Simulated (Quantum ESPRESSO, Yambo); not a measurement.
# A GW chain in Yambo: CaF2 (Fluorite), part 2 of 3

Aim: the G0W0 gap of CaF2 (Fluorite) on PBE, step by step.

Quantum ESPRESSO 7.5 and Yambo 5.3.0; PBE and many-body steps on it, plane waves. Known limits of the many-body steps: not at the basis limit; coarse k mesh.

So far. Step 2 (Ground state): The gap is indirect, with the least direct gap 0.25 eV higher. Step 3 (Bands along the symmetry lines): The gap is 7.332 eV, as in the run before at this level.

**4. Empty states on the mesh, 4×4×4 mesh, 492 bands**

Level of this step: DFT, PBE, plane waves, norm-conserving pseudopotentials (Quantum ESPRESSO).

The sums over transitions need many empty states on a uniform mesh; this step solves for them.

The input, pw.in:

```
&control
  calculation = 'nscf'
  prefix = 'x'
  outdir = 'o'
  pseudo_dir = 'pseudo'
/
&system
  ibrav = 0
  nat = 3
  ntyp = 2
  ecutwfc = 72.0
  nbnd = 492
  force_symmorphic = .true.
/
&electrons
  conv_thr = 1e-9
  electron_maxstep = 80
  diago_full_acc = .true.
  diago_thr_init = 5e-6
/
ATOMIC_SPECIES
  Ca 40.078 Ca.upf
  F 18.998 F.upf
CELL_PARAMETERS angstrom
  0.0000000000 2.7310000000 2.7310000000
  2.7310000000 0.0000000000 2.7310000000
  2.7310000000 2.7310000000 -0.0000000000
ATOMIC_POSITIONS crystal
  Ca 0.0000000000 0.0000000000 0.0000000000
  F 0.2500000000 0.2500000000 0.2500000000
  F 0.7500000000 0.7500000000 0.7500000000
K_POINTS automatic
  4 4 4 0 0 0
```

Command:

```
> OMP_NUM_THREADS=1 mpirun -n 4 pw.x -nk 4 -in pw.in > pw.out
```

The program printed:

```text
[banner, memory and clock lines left out]
Program PWSCF v.7.5 starts

     Atomic positions and unit cell read from directory:
     o/x.save/

     Message from routine setup:
     using ibrav=0 with symmetry is DISCOURAGED, use correct ibrav instead

     G-vector sticks info

     bravais-lattice index     =            0
     lattice parameter (alat)  =       7.2985  a.u.
     unit-cell volume          =     274.9107 (a.u.)^3
     number of atoms/cell      =            3
     number of atomic types    =            2
     number of electrons       =        24.00
     number of Kohn-Sham states=          492
     kinetic-energy cutoff     =      72.0000  Ry
     charge density cutoff     =     288.0000  Ry
     Exchange-correlation= PBE
                           (   1   4   3   4   0   0   0)

     celldm(1)=   7.298533  celldm(2)=   0.000000  celldm(3)=   0.000000
     celldm(4)=   0.000000  celldm(5)=   0.000000  celldm(6)=   0.000000

     crystal axes: (cart. coord. in units of alat)
               a(1) = (   0.000000   0.707107   0.707107 )
               a(2) = (   0.707107   0.000000   0.707107 )
               a(3) = (   0.707107   0.707107  -0.000000 )

     reciprocal axes: (cart. coord. in units 2 pi/alat)
               b(1) = ( -0.707107  0.707107  0.707107 )
               b(2) = (  0.707107 -0.707107  0.707107 )
               b(3) = (  0.707107  0.707107 -0.707107 )
     Pseudo is Norm-conserving + core correction, Zval = 10.0
     Generated using ONCVPSP code by D. R. Hamann
     Using radial grid of 1766 points,  6 beta functions with:
     Pseudo is Norm-conserving + core correction, Zval =  7.0
     Generated using ONCVPSP code by D. R. Hamann
     Using radial grid of  832 points,  5 beta functions with:
     Ca               10.00    40.07800     Ca( 1.00)
     F                 7.00    18.99800     F ( 1.00)

     48 Sym. Ops., with inversion, found

   Cartesian axes

     site n.     atom                  positions (alat units)
         1        Ca     tau(   1) = (   0.0000000   0.0000000   0.0000000  )
         2        F      tau(   2) = (   0.3535534   0.3535534   0.3535534  )
         3        F      tau(   3) = (   1.0606602   1.0606602   1.0606602  )

     number of k points=     8
                       cart. coord. in units 2pi/alat
        k(    1) = (   0.0000000   0.0000000   0.0000000), wk =   0.0312500
        k(    2) = (   0.1767767   0.1767767  -0.1767767), wk =   0.2500000
        k(    3) = (  -0.3535534  -0.3535534   0.3535534), wk =   0.1250000
[...]
k(    7) = (  -0.7071068   0.0000000   0.0000000), wk =   0.0937500
        k(    8) = (  -0.7071068   0.3535534   0.0000000), wk =   0.1875000

     Dense  grid:    22659 G-vectors     FFT dimensions: (  40,  40,  40)

     The potential is recalculated from file :
     o/x.save/charge-density

     Starting wfcs are   13 randomized atomic wfcs +  479 random wfcs

     Band Structure Calculation

     End of band structure calculation

          k = 0.0000 0.0000 0.0000 (  2741 PWs)   bands (ev):

   -32.6355 -16.4595 -15.6891 -13.5664 -13.5664 -13.5664   1.3055   1.3055
     1.3055   3.1429   3.1429   3.1429  10.7279  12.5857  12.5857  14.6273
    14.6273  14.6273  20.3814  20.3814  20.3814  26.2920  27.0395  27.0395
[...]
[... 50 further rows ...]
[...]
289.8501 293.8827 293.8828 293.8828

          k = 0.1768 0.1768-0.1768 (  2842 PWs)   bands (ev):

[...]
[... 50 further rows ...]
[...]
292.1909 292.1909 292.2591 293.4046

          k =-0.3536-0.3536 0.3536 (  2824 PWs)   bands (ev):

[...]
75.2374  75.2374  75.9584  75.9584  77.1925  77.1925  79.2063  79.6744
     [... 50 further rows ...]
   292.5420 292.6446 293.6435 294.6944 294.6944 294.7417 295.0058 295.0058
   295.7913 295.7913 296.8918 296.8918

          k = 0.3536 0.0000 0.0000 (  2858 PWs)   bands (ev):

     [... further k-points ...]

     highest occupied, lowest unoccupied level (ev):     3.3957   10.7279

     XML data file, pseudopotentials, collected wavefunctions
```

Run time: 67 s. Hardware: 4 MPI ranks of Arm Neoverse V1, shared host; peak memory 0.79 GiB.

This step gave:

- gap: 7.332 eV
- k of the valence top: 0, -0.5, -0.5
- k of the conduction bottom: 0, 0, 0
- least direct gap: 7.585 eV
- k points computed: 8
- lowest point of the top converged band, above the valence top: 290.0089 eV

On this mesh the gap is 7.332 eV.

**5. Conversion and set-up**

This step: Yambo 5.3.0; conversion and set-up on PBE, plane waves, norm-conserving pseudopotentials.

The states are converted to the many-body program's format and the q mesh is built.

Command:

```
> (cd o/x.save; p2y > p2y.log; mv SAVE ../..); yambo > setup.log
```

The program printed:

```text
 Yambo, version 5.3.0

 [02] CORE Variables Setup
 =========================

  [02.01] Unit cells
  ==================

  Cell kind             :  FCC
  Atoms in the cell     :  Ca  F
  number of Ca atoms    :  1
  number of F  atoms    :  2

  List of atomic masses
  Mass of Ca    :  40.07800
  Mass of F     :  18.99800

  List of atomic coordinates    : [cc]
  Ca1       :  0.000000  0.000000  0.000000  order 1
  F1       :  2.580421  2.580421  2.580421  order 2
  F2       :  7.741263  7.741263  7.741263  order 3

  Alat factors          :  5.160842  5.160842  5.160842 [a.u.]
  Direct lattice volume :  274.9107 [a.u.]
  Direct lattice vectors:  A[ 1 ]  A[ 2 ]  A[ 3 ]
   A[ 1 ]:  0.000000  1.000000  1.000000  [iru]
   0.000000  5.160842  5.160842  [cc]
   A[ 2 ]:  1.000000  0.000000  1.000000  [iru]
   5.160842  0.000000  5.160842  [cc]
   A[ 3 ]:  1.000000  1.000000 -0.000000  [iru]
   5.160842  5.160842 -0.000000  [cc]

  Recip. lattice volume :  0.902294 [a.u.]
  Recip. lattice vectors:  B[ 1 ]  B[ 2 ]  B[ 3 ]
   B[ 1 ]: -0.500000  0.500000  0.500000  [iku]
  -0.608736  0.608736  0.608736  [cc]
   B[ 2 ]:  0.500000 -0.500000  0.500000  [iku]
   0.608736 -0.608736  0.608736  [cc]
   B[ 3 ]:  0.500000  0.500000 -0.500000  [iku]
   0.608736  0.608736 -0.608736  [cc]

  [02.02] Symmetries
  ==================

  Inversion symmetry    : yes
  Spatial inversion     : yes
  Inversion index       :  25
  K-space Time-reversal : no
  Magnetic symmetries   : no
  Group table correct   : yes
  Symmetries units      :  [cc]

   [S  1]:   1.0000     -0.23930E-16 -0.23930E-16 -0.23930E-16   1.0000      0.23930E-16  0.23930E-16  0.23930E-16   1.0000
   [S  2]:  -1.0000      0.23930E-16 -0.23930E-16  0.23930E-16  -1.0000      0.23930E-16 -0.23930E-16 -0.23930E-16   1.0000
   [S  3]:  -1.0000     -0.23930E-16  0.23930E-16  0.23930E-16   1.0000     -0.23930E-16 -0.23930E-16  0.23930E-16  -1.0000
[...]
[... 36 further rows ...]
   [S 47]: -0.23930E-16   1.0000      0.23930E-16  0.23930E-16 -0.23930E-16  -1.0000       1.0000      0.23930E-16 -0.23930E-16
   [S 48]: -0.23930E-16  -1.0000     -0.23930E-16  0.23930E-16  0.23930E-16   1.0000       1.0000     -0.23930E-16  0.23930E-16

  [02.03] Reciprocal space
  ========================

  nG shells         :  261
  nG charge         :  22659
  nG WFs            :   3507
  nC WFs            :  2874
  G-vecs. in first 26 shells:  [ Number ]
     1    9   15   27   51   59   65   89  113
    137   169   181   229   259   283   307   331   339
    387   411   459   531   537   561   609   645
  ...
  Shell energy in first 26 shells:  [ mHa ]
    0.00000      555.840      741.120      1482.24      2038.08      2223.36      2964.48      3520.32      3705.60
    4446.72      5002.56      5928.96      6484.80      6670.08      7411.20      7967.04      8152.32      8893.44
[...]
Grid dimensions      :   4   4   4
  K lattice UC volume  :  0.014098 [a.u.]

  IBZ K-points                                      :   8
  BZ  K-points                                      :   64

  K/Q-points units:
  rlu = crystal or reduced units; cc = cartesian coordinates; iku = interal k-units

  K [1]          [rlu]:  0.000000  0.000000  0.000000
         WF components:  2741
  K [2]          [rlu]: -0.38471E-18 -0.38471E-18  0.25000
         WF components:  2842
  K [3]          [rlu]:  0.76942E-18  0.76942E-18 -0.50000
         WF components:  2824
  K [4]          [rlu]:  0.17148E-17  0.25000      0.25000
         WF components:  2858
  K [5]          [rlu]:  0.11541E-17  0.25000     -0.50000
         WF components:  2843
  [... 2 further k-points ...]
  K [8]          [rlu]:  0.250000 -0.500000 -0.250000
         WF components:  2832

  [02.05] Energies & Occupations
  ==============================

  [X] === General ===
  [X] Electronic Temperature                        :  0.000000  0.000000 [eV K]
  [X] Bosonic    Temperature                        :  0.000000  0.000000 [eV K]
  [X] Finite Temperature mode                       : no
  [X] El. density                                   :  0.58914E+24 [cm-3]
  [X] Fermi Level                                   :  3.395697 [eV]

  [X] === Gaps and Widths ===
  [X] Conduction Band Min                           :  7.332238 [eV]
  [X] Valence Band Max                              :  0.000000 [eV]
  [X] Filled Bands                                  :  12
  [X] Empty Bands                                   :    13   492
  [X] Direct Gap                                    :  7.584991 [eV]
  [X] Direct Gap localized at k                     :  1
  [X] Indirect Gap                                  :  7.332238 [eV]
  [X] Indirect Gap between kpts                     :   7   1
  [X] Last valence band width                       :  0.829785 [eV]
  [X] 1st conduction band width                     :  2.070350 [eV]

  E @ K [1]:  [eV]
  -36.03117 -19.85520 -19.08481 -16.96212 -16.96212 -16.96212  -2.09024  -2.09024
[...]
occ @ K [1]
[...]
E @ K [2]:  [eV]
[...]
occ @ K [2]
[...]
E @ K [3]:  [eV]
[...]
occ @ K [3]
[...]
E @ K [4]:  [eV]
[...]
occ @ K [4]
[...]
E @ K [5]:  [eV]
[...]
occ @ K [5]
[...]
[... 2 further k-points ...]
  E @ K [8]:  [eV]
[...]
occ @ K [8]
[...]
2.000000  2.000000  2.000000  2.000000  0.000000  0.000000  0.000000  0.000000
   0.000000  0.000000  0.000000  0.000000  0.000000  0.000000  0.000000  0.000000

 [03] Transferred momenta grid and indexing
 ==========================================

 IBZ Q-points                                      :   8
 BZ  Q-points                                      :   64

 K/Q-points units:
 rlu = crystal or reduced units; cc = cartesian coordinates; iku = interal k-units

 Q [1]          [rlu]:  0.000000  0.000000  0.000000
 Q [2]          [rlu]:  0.45732E-17  0.45732E-17  0.25000
 Q [3]          [rlu]: -0.91463E-17 -0.91463E-17 -0.50000
[...]
Q [7]          [rlu]: -0.34296E-17 -0.50000     -0.50000
 Q [8]          [rlu]:  0.250000 -0.500000 -0.250000

  [03.01] X indexes
  =================

   [03.01.01] Sigma indexes
   ========================

 [06] Game Over & Game summary
```

(Part 2 of 3 ends here.)

[Paths, hosts, dates, memory and timing lines, banners, echoed tables and standing remarks are left out of the program output.]

[Logs are printed without paths, hosts, clocks, repeated set-up lines and the standing remarks that a program may print on its own settings, such as how far it seeks lower states.]

[Runs of the session that timed out or met a known fault of the program may be left out.]

[Hosts, paths, dates, database ids (printed as entryN), source tags and the programs' standing remarks are cut or masked in the printed files.]
